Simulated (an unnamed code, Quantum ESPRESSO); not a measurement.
# NaBi (P4/mmm): electron–phonon coupling with Quantum ESPRESSO

What λ does ph.x give for NaBi (P4/mmm), and how does it hang on the broadening? The first relaxation steps of the session are not shown, so no cell shown is the starting entry, unless a step says so.

Main program and level: the unnamed code and Quantum ESPRESSO 7.5; DFT PBEsol, scalar-relativistic, plane waves, PAW, in the first sound run; inputs show where later runs differ.

Report form: the programs' logs are mostly left out.

### Step 1. The cell after earlier relaxation steps

The structure is tetragonal, space group P4/mmm (No. 123). Conventional cell: a = 3.381 Å, b = 3.381 Å, c = 4.841 Å, α = 90.00°, β = 90.00°, γ = 90.00°. Nearest to Na lie 4 Na at 3.38 Å and 8 Bi at 3.40 Å. Nearest to Bi lie 4 Bi at 3.38 Å and 8 Na at 3.40 Å. Farther neighbours are not listed.

Coordinates:

```cif
data_structure
_symmetry_space_group_name_H-M 'P4/mmm'
_symmetry_Int_Tables_number 123
_cell_length_a 3.3814
_cell_length_b 3.3814
_cell_length_c 4.8413
_cell_angle_alpha 90.000
_cell_angle_beta 90.000
_cell_angle_gamma 90.000
_cell_volume 55.36
loop_
_atom_site_label
_atom_site_type_symbol
_atom_site_symmetry_multiplicity
_atom_site_Wyckoff_symbol
_atom_site_fract_x
_atom_site_fract_y
_atom_site_fract_z
_atom_site_occupancy
Na1 Na 1 d 0.50000 0.50000 0.50000 1
Bi1 Bi 1 a 0.00000 0.00000 0.00000 1
```

### Step 2. Tight relaxation

Residual forces and stress shift phonon frequencies, so the cell is relaxed again, with tight thresholds and the mesh and smearing of this input. Earlier relaxation steps are not shown.

Input file input.yaml:

```yaml
crystal:
  lattice:
    - [3.3814033219, 0.0, 0.0]
    - [0.0, 3.3814033219, 0.0]
    - [0.0, 0.0, 4.8413209225]
  atoms:
    - { symbol: Na, position: [0.5, 0.5, 0.5] }
    - { symbol: Bi, position: [0.0, 0.0, 0.0] }
kpoints:
  mp_grid: { grid: [8, 8, 6] }
hamiltonian:
  xc: pbesol
scf:
  occupations: { method: methfessel_paxton, width: 0.2 }
output:
  forces: true
  stress: true
  eigenvalues: true
relax:
  adjacent_minimum: "off"
  f_tol: 0.001
  max_steps: 60
  cell: { stress_tol: 0.01 }
```

Started as:

```bash
> dft run input.yaml --threads 4 --pin off --max-ram 8192MiB --backend cpu --events-out ev --progress --plain --runs-dir out
```

Run time: 2.1 s. Hardware: 4 threads of Arm Neoverse V1, shared host; peak memory 0.38 GiB; 7.4 s of CPU time.

Little changed from the start: no atom moved by 0.005 Å and no cell edge by 0.1 %.

This step gave:

```yaml
pressure: -0.007129 GPa
volume_per_atom: 27.68 Å³
metallic_on_mesh: yes
gap_on_the_k_mesh: 0 eV
```

The largest force is now zero by symmetry and the largest stress component 0.0089 GPa, small enough for phonons.

### Step 3. Matrix elements on the k mesh: PseudoDojo files, cutoff 1197.3 eV, Fermi–Dirac smearing of 0.1 eV

The exported deformation potentials allow the same Gaussian double-delta sums that other programs print.

This step: DFT PBEsol, scalar-relativistic, plane waves, PseudoDojo norm-conserving pseudopotentials (unnamed code).

Input file input.yaml:

```yaml
crystal:
  lattice:
    - [3.3814033219, 0.0, 0.0]
    - [0.0, 3.3814033219, 0.0]
    - [0.0, 0.0, 4.8413209225]
  atoms:
    - { symbol: Na, position: [0.5, 0.5, 0.5] }
    - { symbol: Bi, position: [0.0, 0.0, 0.0] }
kpoints:
  mp_grid: { grid: [6, 6, 5] }
hamiltonian:
  xc: pbesol
  pseudopotentials: { kind: nc, accuracy: standard }
scf:
  occupations: { method: fermi_dirac, width: 0.1 }
  n_extra_bands: 14
output:
  eigenvalues: true
basis:
  ecutwfc: 1197.301
phonons:
  method: dfpt
  qmesh: [1, 1, 1]
  temperatures: { t_max: 1000, t_step: 50 }
  qpath:
    path:
      - [[0.0, 0.0, 0.0], [0.0, 0.5, 0.0], [0.5, 0.5, 0.0], [0.0, 0.0, 0.0], [0.0, 0.0, 0.5], [0.0, 0.5, 0.5], [0.5, 0.5, 0.5], [0.0, 0.0, 0.5]]
      - [[0.0, 0.5, 0.0], [0.0, 0.5, 0.5]]
      - [[0.5, 0.5, 0.0], [0.5, 0.5, 0.5]]
    npoints: 10
  electron_phonon_deformation_potentials: { window_half_width: 2.5 }
```

It took 53 s on 4 threads; peak memory 1.5 GiB; 3.4 min of CPU time.

Allen's double-delta sum on the run's k mesh, delta = exp(-(x/sigma)^2)/(sigma sqrt(pi)); at the zone centre the sum is no linewidth. Double-delta sums:

```csv
q1,q2,q3,star,mode,omega (meV),"lambda_q, sigma 0.05 eV","lambda_q, sigma 0.1 eV","lambda_q, sigma 0.2 eV","lambda_q, sigma 0.3 eV","lambda_q, sigma 0.4 eV",half width at sigma 0.2 (meV),<D²> at sigma 0.2 ((eV/Å)²),nesting at sigma 0.2 (1/eV²)
0,0,0,1,1,-2.79e-7,-,-,-,-,-,1.52e-5,2.52e-4,1.062
0,0,0,1,2,-1.96e-7,-,-,-,-,-,1.52e-5,2.52e-4,1.062
0,0,0,1,3,2.08e-7,-,-,-,-,-,1.52e-5,2.52e-4,1.062
0,0,0,1,4,12.58,4.53e-30,6.66e-11,1.09e-4,0.001046,0.001911,2.77e-5,4.61e-4,1.062
0,0,0,1,5,12.58,4.53e-30,6.66e-11,1.09e-4,0.001046,0.001911,2.77e-5,4.61e-4,1.062
0,0,0,1,6,20.62,8.50e-30,4.16e-30,3.87e-19,2.80e-10,2.97e-7,2.64e-19,4.40e-18,1.062
```

### Step 4. Ground state with pw.x

ph.x needs a tightly converged ground state on the same k mesh; the cell is that of the step before.

This step: DFT PBEsol, scalar-relativistic, plane waves, PseudoDojo norm-conserving pseudopotentials (Quantum ESPRESSO 7.5).

Input file pw.in:

```
&control
   calculation = 'scf'
   prefix = 'x'
   outdir = './tmp'
   pseudo_dir = './pseudo'
   tprnfor = .true.
   tstress = .true.
/
&system
   ibrav = 6
   celldm(1) = 6.3899262
   celldm(3) = 1.43174903
   nat = 2
   ntyp = 2
   ecutwfc = 88.0
   ecutrho = 352.0
   occupations = 'smearing'
   smearing = 'fd'
   degauss = 0.00734986
   nbnd = 22
/
&electrons
   conv_thr = 1.0d-11
   mixing_beta = 0.5
/
ATOMIC_SPECIES
 Na     22.9898  Na.upf
 Bi    208.9804  Bi.upf
ATOMIC_POSITIONS crystal
 Na     0.500000000   0.500000000   0.500000000
 Bi     0.000000000   0.000000000   0.000000000
K_POINTS automatic
 6 6 5 0 0 0
```

Started as:

```bash
> OMP_NUM_THREADS=1 mpirun -n 4 pw.x -nk 4 -in pw.in > pw.x.log
```

This step gave:

- pressure: 0.1597 GPa

With these potentials, mesh and smearing the cell is at 0.16 GPa.

### Step 5. Summary of results

```
phonon run of the rows without a label of their own : PBEsol, q 1×1×1, k 6×6×5
```

What this shows: Spin–orbit coupling, left out here, matters for Bi.

[Logs are printed without paths, hosts, clocks, repeated set-up lines and the standing remarks that a program may print on its own settings, such as how far it seeks lower states.]

[Hosts, paths, dates, database ids (printed as entryN), source tags and the programs' standing remarks are cut or masked in the printed files.]
